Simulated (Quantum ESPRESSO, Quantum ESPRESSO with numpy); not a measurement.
**What limits the mobility in AlP**

Aim: how strongly do carriers in AlP couple to the lattice, and what mobility can be expected?

Calculated with Quantum ESPRESSO 7.5; DFT LDA, scalar-relativistic, plane waves, GBRV ultrasoft pseudopotentials.

Most raw output is cut from this account.

The database entry behind the starting cell differs from later determinations by our own check (0.1 to 0.3 % short, probably kX units), so it need not match the best structure at ambient conditions.

## Step 1: The starting structure

Symmetry: F-43m, No. 216, cubic system. The conventional cell has a = 5.451 Å, b = 5.451 Å, c = 5.451 Å, α = 90.00°, β = 90.00°, γ = 90.00°. Al has 4 P at 2.36 Å nearest. P has 4 Al at 2.36 Å nearest. Farther neighbours are not listed.

## Step 2: Ground state

The self-consistent density of the unstrained cell, on which its band runs build.

Contents of scf.in:

```
&control
   calculation = 'scf'
   prefix = 'x'
   outdir = './tmp'
   pseudo_dir = './pseudo'
   tprnfor = .true.
   tstress = .true.
/
&system
   ibrav = 0
   nat = 2
   ntyp = 2
   ecutwfc = 40.0
   ecutrho = 240.0
   occupations = 'fixed'
   nbnd = 6
/
&electrons
   conv_thr = 1.0d-12
   mixing_beta = 0.7
   electron_maxstep = 100
/
ATOMIC_SPECIES
 Al     26.9815  Al.upf
 P      30.9738  P.upf
CELL_PARAMETERS angstrom
     0.000000000    2.725500000    2.725500000
     2.725500000    0.000000000    2.725500000
     2.725500000    2.725500000    0.000000000
ATOMIC_POSITIONS crystal
 Al     0.000000000   0.000000000   0.000000000
 P      0.250000000   0.250000000   0.250000000
K_POINTS automatic
 8 8 8 0 0 0
```

Command:

```sh
$ OMP_NUM_THREADS=1 mpirun -n 4 pw.x -nk 4 -in scf.in > scf.out
```

It took 2.8 s on 4 MPI ranks of Intel Xeon Platinum 8488C (Sapphire Rapids), shared host; peak memory 0.08 GiB; 10 s of CPU time.

This step gave:

```yaml
free_energy: -303.3151 eV
energy_per_atom: -151.6575 eV
volume_per_atom: 20.25 Å³
pressure: -0.9020 GPa
gap_on_the_ground_state_mesh: 1.434 eV
```

At this level the gap is 1.43 eV on the k-mesh of the self-consistent run, which can miss the band edges.

## Step 3: Curvature at the band edges

The curvature is taken from levels at small steps around each extremum, in 13 directions and at two step lengths.

Contents of bands.in:

```
&control
  verbosity = 'high'
   calculation = 'bands'
   prefix = 'x'
   outdir = './tmp'
   pseudo_dir = './pseudo'
/
&system
  nbnd = 12
   ibrav = 0
   nat = 2
   ntyp = 2
   ecutwfc = 40.0
   ecutrho = 240.0
   occupations = 'fixed'
/
&electrons
  diago_full_acc = .true.
  diago_thr_init = 1.0d-9
   conv_thr = 1.0d-12
   mixing_beta = 0.7
   electron_maxstep = 100
/
ATOMIC_SPECIES
 Al     26.9815  Al.upf
 P      30.9738  P.upf
CELL_PARAMETERS angstrom
     0.000000000    2.725500000    2.725500000
     2.725500000    0.000000000    2.725500000
     2.725500000    2.725500000    0.000000000
ATOMIC_POSITIONS crystal
 Al     0.000000000   0.000000000   0.000000000
 P      0.250000000   0.250000000   0.250000000
K_POINTS crystal
 106
   0.000000000 -0.500000000 -0.500000000 1
   0.000000000 -0.482648928 -0.482648928 1
   0.017351072 -0.500000000 -0.482648928 1
   0.017351072 -0.482648928 -0.500000000 1
   0.012269061 -0.487730939 -0.475461879 1
  -0.012269061 -0.487730939 -0.500000000 1
   0.012269061 -0.475461879 -0.487730939 1
  -0.012269061 -0.500000000 -0.487730939 1
      [... 98 more points cut here ...]
```

Command:

```sh
$ OMP_NUM_THREADS=1 mpirun -n 4 pw.x -nk 4 -in bands.in > bands.out
```

Run time: 7 s. Hardware: 4 MPI ranks; peak memory 0.08 GiB; 27 s of CPU time.

This step gave:

```yaml
gap: 1.434 eV
least_direct_gap_at_the_extrema: 3.111 eV
```

Principal masses from central differences at 0.008 and 0.03 1/Å; none where several bands meet, where no mass tensor could be fitted or where the gap at the point is too small for a parabola; 0.04 and 0.08 1/Å away from Γ, extrapolated to zero step, since the plane-wave count jumps with k. Band extrema:

```csv
band,point,k1,k2,k3,valleys in the zone,degeneracy,E - E_VBM (eV),direct gap there (eV),m1 (m_e),m2 (m_e),m3 (m_e),DOS mass of one valley (m_e),conductivity mass (m_e),non-parabolicity (1/eV)
conduction,X,0,-0.5,-0.5,3,1,1.434,3.584,0.242,0.242,0.793,0.36,0.315,-
valence,Γ,0,0,0,1,3,0,3.111,-,-,-,-,-,-
```

The refined gap is 1.434 eV, within a few meV of the value on the ground-state mesh. The valence top is threefold here, which spin–orbit coupling would split.

## Step 4: Deformation potentials

Levels of different cells share no zero. Differences between bands need none; single edges are taken against the potential at the nuclei.

This step: DFT LDA, scalar-relativistic, plane waves, GBRV ultrasoft pseudopotentials (Quantum ESPRESSO with numpy post-processing).

This step gave:

```
bulk modulus                            : 86.7 GPa
conduction volume potential             : 3.962 eV, from the electrostatic potential at the nuclei
valence volume potential                : 2.063 eV, from the electrostatic potential at the nuclei
C11                                     : 129.8 GPa
C12                                     : 64.9 GPa
C44                                     : 61.7 GPa
shear deformation potential b           : -1.593 eV (Bir-Pikus, valence band at Γ)
shear deformation potential d           : -4.789 eV (Bir-Pikus, valence band at Γ)
Ξu of the X valleys                     : 5.305 eV, Herring-Vogt Xi_u of that conduction valley
effective acoustic potentials           : 5.45, 6.87 eV, electrons and holes, as the scattering model takes them: the volume part, with a shear part where a uniaxial potential or b and d were obtained; below cubic symmetry the r.m.s. over the strain directions that were run, each counted once
volume deformation potential of the gap : 1.9 eV, dE_gap/dlnV
pressure coefficient of the gap         : -21.9 meV/GPa
```

Central differences at +-0.01; hydro per unit volume strain; trig: xy = yz = xz; mean over a degenerate set; potential at the nuclei: smooth potential under a Gaussian of 0.2 Å, mean over atoms; neither reference gives absolute potentials. Deformation, by row:

```csv
strain,band,point,kx (Å⁻¹),ky (Å⁻¹),kz (Å⁻¹),"dE/d(strain), from the electrostatic potential at the nuclei (eV)",the same from the deepest semicore band (eV),lowest branch less the mean (eV),highest branch less the mean (eV)
hydro,conduction,X,-1.153,0,0,3.962,-,-,-
hydro,valence,Γ,0,0,0,2.063,-,0,0
zz,conduction,X,-1.153,0,0,2.192,-,-,-
zz,conduction,X,0,0,-1.153,7.497,-,-,-
zz,valence,Γ,0,0,0,2.063,-,-3.186,1.593
trig,conduction,X,-1.153,0,0,0.065,-,-,-
trig,valence,Γ,0,0,0,-0.002,-,-16.59,8.294
```

One per cent more volume, by uniform scaling, moves the gap of 1.43 eV by +19 meV.

## Step 5: Linear response at Γ

Polar scattering is set by the two dielectric constants and the longitudinal optical modes, which linear response at the zone centre gives.

This step: DFT LDA, scalar-relativistic, plane waves, GBRV ultrasoft pseudopotentials (Quantum ESPRESSO 7.5).

Contents of ph.in:

```
phonons
&inputph
   prefix = 'x'
   outdir = './tmp'
   fildyn = 'g.dyn'
   tr2_ph = 1.0d-16
   epsil = .true.
/
0.000000000 0.000000000 0.000000000
```

scf.in is that of step 2.

Command:

```sh
$ OMP_NUM_THREADS=1 mpirun -n 4 ph.x -nk 4 -in ph.in > ph.out
```

Wall time 17 s (4 MPI ranks); peak memory 0.28 GiB; 66 s of CPU time.

This step gave:

```yaml
gamma_frequencies: -9.28, -9.28, -9.28, 436.0, 436.0, 436.0 cm⁻¹ (negative: imaginary), no sum rule, no LO-TO term
gamma_symmetry: T_2 G_15 P_4 I+R, T_2 G_15 P_4 I+R, T_2 G_15 P_4 I+R, T_2 G_15 P_4 I+R, T_2 G_15 P_4 I+R, T_2 G_15 P_4 I+R
```

ε∞:

```
8.65 0.00 0.00
0.00 8.65 0.00
0.00 0.00 8.65
```

Born charge (rows field, columns displacement), before the sum rule (e), principal values of the symmetric part by kind of site:

```csv
atom,atoms with these values,low,middle,high,mean
Al1,1,2.21,2.21,2.21,2.21
P2,1,-2.26,-2.26,-2.26,-2.26
```

In full for P2:

```
-2.26  0.00  0.00
 0.00 -2.26  0.00
 0.00  0.00 -2.26
```

Normalised displacements of the dynamical-matrix file; no sum rule. Modes at Γ, with each element's share of the kinetic energy (negative means imaginary):

```csv
mode,frequency (cm⁻¹),symmetry,Al %,P %
1,-9.3,T_2 G_15 P_4 I+R,47,53
2,-9.3,T_2 G_15 P_4 I+R,47,53
3,-9.3,T_2 G_15 P_4 I+R,47,53
4,436.0,T_2 G_15 P_4 I+R,53,47
5,436.0,T_2 G_15 P_4 I+R,53,47
6,436.0,T_2 G_15 P_4 I+R,53,47
```

Displacements in mode 4 (436.0 cm⁻¹), the largest set to 1:
```
Al1 -1.00 -0.31  0.19
P2   0.87  0.27 -0.17
```

The three lowest modes stand at up to 9 cm⁻¹ in size, where pure translations would give zero. The sum of the Born charges reaches 0.05 e in its largest component instead of zero, a small numerical miss.

## Step 6: Modes, infrared intensities and the static constant

The dynamical matrix is diagonalised with the sum rule, and the modes' dipoles give the ionic part of the static constant.

Contents of dynmat.in:

```
&input
   fildyn = 'g.dyn'
   asr = 'simple'
   fileig = 'dynmat.eig'
   lperm = .true.
/
```

Command:

```sh
$ dynmat.x -in dynmat.in > dynmat.out
```

It took 0.6 s on 1 thread; peak memory 0.28 GiB.

Numbers from this step:

```yaml
frequencies: 0, 0, 0, 436.1, 436.1, 436.1 cm⁻¹
```

Unit eigenvectors of the mass-weighted matrix after the sum rule; no LO-TO term. Modes at Γ, with each element's share of the kinetic energy:

```csv
mode,frequency (cm⁻¹),symmetry,Al %,P %
1,0.0,T_2 G_15 P_4 I+R,47,53
2,0.0,T_2 G_15 P_4 I+R,47,53
3,0.0,T_2 G_15 P_4 I+R,47,53
4,436.1,T_2 G_15 P_4 I+R,53,47
5,436.1,T_2 G_15 P_4 I+R,53,47
6,436.1,T_2 G_15 P_4 I+R,53,47
```

Each mode apart, no LO-TO term. Infrared lines, with heights relative to the strongest:

```csv
position (cm⁻¹),lines merged,label,"IR intensity, relative"
436,3,T_2 G_15 P_4 I+R,100
```

ε₀ (ions relaxed, fixed cell):

```
10.85  0.00  0.00
 0.00 10.85  0.00
 0.00  0.00 10.85
```

The highest mode in this list at Γ, 436.1 cm⁻¹, has its largest share on Al (53 % of the kinetic energy). The infrared spectrum is led by the line at 436 cm⁻¹ (T_2 G_15 P_4 I+R).

## Step 7: Zone-centre modes with the field of longitudinal waves

Contents of dynmat.in:

```
&input
   fildyn = 'g.dyn'
   asr = 'simple'
   fileig = 'dynmat.eig'
   q(1) = 1.0
   q(2) = 0.0
   q(3) = 0.0
/
```

Command:

```sh
$ dynmat.x -in dynmat.in > dynmat.out
```

The job ended after 0.6 s (1 thread; peak memory 0.28 GiB).

Numbers from this step:

```
frequencies : 0, 0, 0, 436.1, 436.1, 488.6 cm⁻¹
```

## Step 8: Polaron and mobility models

The masses and dielectric data now enter closed formulas: Feynman's polaron for polar coupling, and, with the potentials and the stiffness, relaxation times for acoustic, polar and impurity scattering.

This step: DFT LDA, scalar-relativistic, plane waves, GBRV ultrasoft pseudopotentials (Quantum ESPRESSO with numpy post-processing).

This step gave:

* electron hydrogenic level: 36.4 meV, effective-mass donor or acceptor, conductivity mass and static constant
* electron bohr radius: 18.2 Å
* hole hydrogenic level: 60.9 meV, effective-mass donor or acceptor, conductivity mass and static constant
* hole bohr radius: 10.9 Å
* Fröhlich estimate of the gap shift: -35.1 meV, zero-point, weak-coupling estimate
* Wannier exciton binding: 35.9, 22.8 meV, with eps_inf and with eps_static

Parabolic valleys; elastic rates added, polar scattering with in-scattering (Rode's ladder). Electrons at 300 K, model:

```csv
n = N_ionised (cm^-3),mobility (cm²/Vs),|S| (uV/K),conductivity (S/cm),power factor (uW/cm K²)
1.00e15,978,999,0.157,0.156
1.00e16,915,804,1.47,0.948
1.00e17,696,618,11.2,4.26
1.00e18,379,442,60.7,11.9
1.00e19,221,261,353,24
1.00e20,149,102,2380,24.9
```

Parabolic valleys; elastic rates added, polar scattering with in-scattering (Rode's ladder). Holes at 300 K, model:

```csv
n = N_ionised (cm^-3),mobility (cm²/Vs),|S| (uV/K),conductivity (S/cm),power factor (uW/cm K²)
1.00e15,180,1143,0.0289,0.0377
1.00e16,177,946,0.283,0.253
1.00e17,161,754,2.58,1.47
1.00e18,120,572,19.2,6.26
1.00e19,74.4,393,119,18.4
1.00e20,58.7,198,940,36.7
```

Isotropic Froehlich model, one effective LO mode; binding, v, w, mass and radius near 0 K, while the mobility takes v and w at 300 K. Polarons, by row:

```csv
carrier,Froehlich alpha,alpha hw (meV),Feynman binding energy (meV),v,w,model mass v²/w² (band masses),radius (Å),Hellwarth mobility at 300 K (cm²/Vs)
electron,0.211,12.8,12.9,2.97,2.92,1.03,74,655
hole,0.368,22.3,22.5,2.99,2.9,1.06,32.1,218
```

300 K, model. The mobility by carriers; values in cm²/Vs:

```csv
carriers (cm^-3),"electron, mobility","hole, mobility"
1.0e15,978,180
1.0e16,915,177
1.0e17,696,161
1.0e18,379,120
1.0e19,221,74.4
1.0e20,149,58.7
```

Models at n = N_ionised = 1e16 cm^-3; no intervalley or optical deformation scattering. Electron mobility against temperature; values in cm²/Vs:

```csv
temperature (K),Hellwarth polaron,acoustic,polar optical,impurity,total
100,30200,24100,1.9e5,13800,6320
150,4140,13100,17800,22000,4240
200,1610,8510,5090,31000,2370
300,655,4630,1310,50800,915
400,421,3010,644,72600,503
500,322,2150,421,96100,342
700,233,1300,266,1.5e5,216
```

Models at n = N_ionised = 1e16 cm^-3; no intervalley or optical deformation scattering. Hole mobility against temperature; values in cm²/Vs:

```csv
temperature (K),Hellwarth polaron,acoustic,polar optical,impurity,total
100,10100,1720,65300,11900,1180
150,1380,934,6120,19400,672
200,537,607,1750,27700,395
300,218,330,451,46100,177
400,140,215,221,66500,104
500,107,154,145,88600,72.5
700,77.8,92.7,91.2,1.4e5,44.8
```

Formulas: α = (e²/4πε₀ħ)(1/ε∞ − 1/ε₀)√(m/2ħω) with the density-of-states mass of one valley; Feynman's variational v and w at temperature (Ōsaka), with Hellwarth's mobility on the conductivity mass; acoustic rate ∝ D² kT g(E)/C; Brooks–Herring impurities; elastic rates added at each energy, and the polar term solved with its in-scattering on Rode's ladder of energies E ± ħω; hydrogenic level 13.6 eV · m/ε₀² on the conductivity mass.

The models took:

| Property | Result |
| --- | --- |
| masses from | DFT LDA, scalar-relativistic, plane waves, GBRV ultrasoft pseudopotentials  |
| coupling from | DFT LDA, scalar-relativistic, plane waves, GBRV ultrasoft pseudopotentials  |
| ε∞ | 8.646  |
| ε static | 10.85  |
| LO energy | 60.58 meV, effective (Hellwarth-Biaggio B) |
| longitudinal modulus | 153.2 GPa |
| potential reference | electrostatic potential at the nuclei  |
| electron DOS mass | 0.36 m_e, one valley and band |
| electron conductivity mass | 0.315 m_e |
| electron valleys or bands | 3  |
| electron deformation potential | 5.45 eV (0.5 at least) |
| hole DOS mass | 1.09 m_e, one valley and band |
| hole conductivity mass | 0.527 m_e |
| hole valleys or bands | 3  |
| hole deformation potential | 6.87 eV (0.5 at least) |

## Step 9: What came out

| Quantity | Value |
| --- | --- |
| electron polaron | α = 0.211, binding 12.9 meV, Hellwarth mobility (polar modes) 655 cm²/Vs at 300 K |
| hole polaron | α = 0.368, binding 22.5 meV, Hellwarth mobility (polar modes) 218 cm²/Vs at 300 K |
| electron mobility, model, 300 K, 1e17 cm⁻³ | 696 cm²/Vs |
| hole mobility, model, 300 K, 1e17 cm⁻³ | 161 cm²/Vs |
| electron hydrogenic level | 36.4 meV, effective-mass donor or acceptor, conductivity mass and static constant |
| electron bohr radius | 18.2 Å |
| hole hydrogenic level | 60.9 meV, effective-mass donor or acceptor, conductivity mass and static constant |
| hole bohr radius | 10.9 Å |
| Fröhlich estimate of the gap shift | -35.1 meV, zero-point, weak-coupling estimate |
| Wannier exciton binding | 35.9, 22.8 meV, with eps_inf and with eps_static |

**Reading.** Both carriers couple weakly to the polar modes (α under 1), and a band picture holds. The continuum model cannot tell whether a carrier traps itself on a few atoms, as holes do in many halides and oxides. Two models stand side by side: the polaron model dresses the carrier and counts polar modes alone, while the relaxation-time model keeps the bare mass and adds acoustic and impurity scattering, so their mobilities need not agree. Hellwarth's formula also reads low where kT is well under the phonon energy, by about 3kT/2ħω. For electrons at 300 K and 1e16 cm⁻³ the polar optical scattering limits the model's mobility. For holes at 300 K and 1e16 cm⁻³ the acoustic scattering limits the model's mobility. These are closed-form models on parabolic, isotropic bands, good for trends. They leave out intervalley, optical deformation and piezoelectric scattering, so where polar coupling is weak the mobilities can be several times too high, for holes up to ten times. Semilocal functionals usually give gaps that are too small, and light masses that are too light along with them. Without spin–orbit coupling the valence top is threefold; the coupling would split off one band and change the heavy-hole masses.

[Launcher and loader lines and one remark on files are left out of these logs.]

[Logs are printed without paths, hosts, clocks, repeated set-up lines and the standing remarks that a program may print on its own settings, such as how far it seeks lower states.]

[Hosts, paths, dates, database ids (printed as entryN), source tags and the programs' standing remarks are cut or masked in the printed files.]
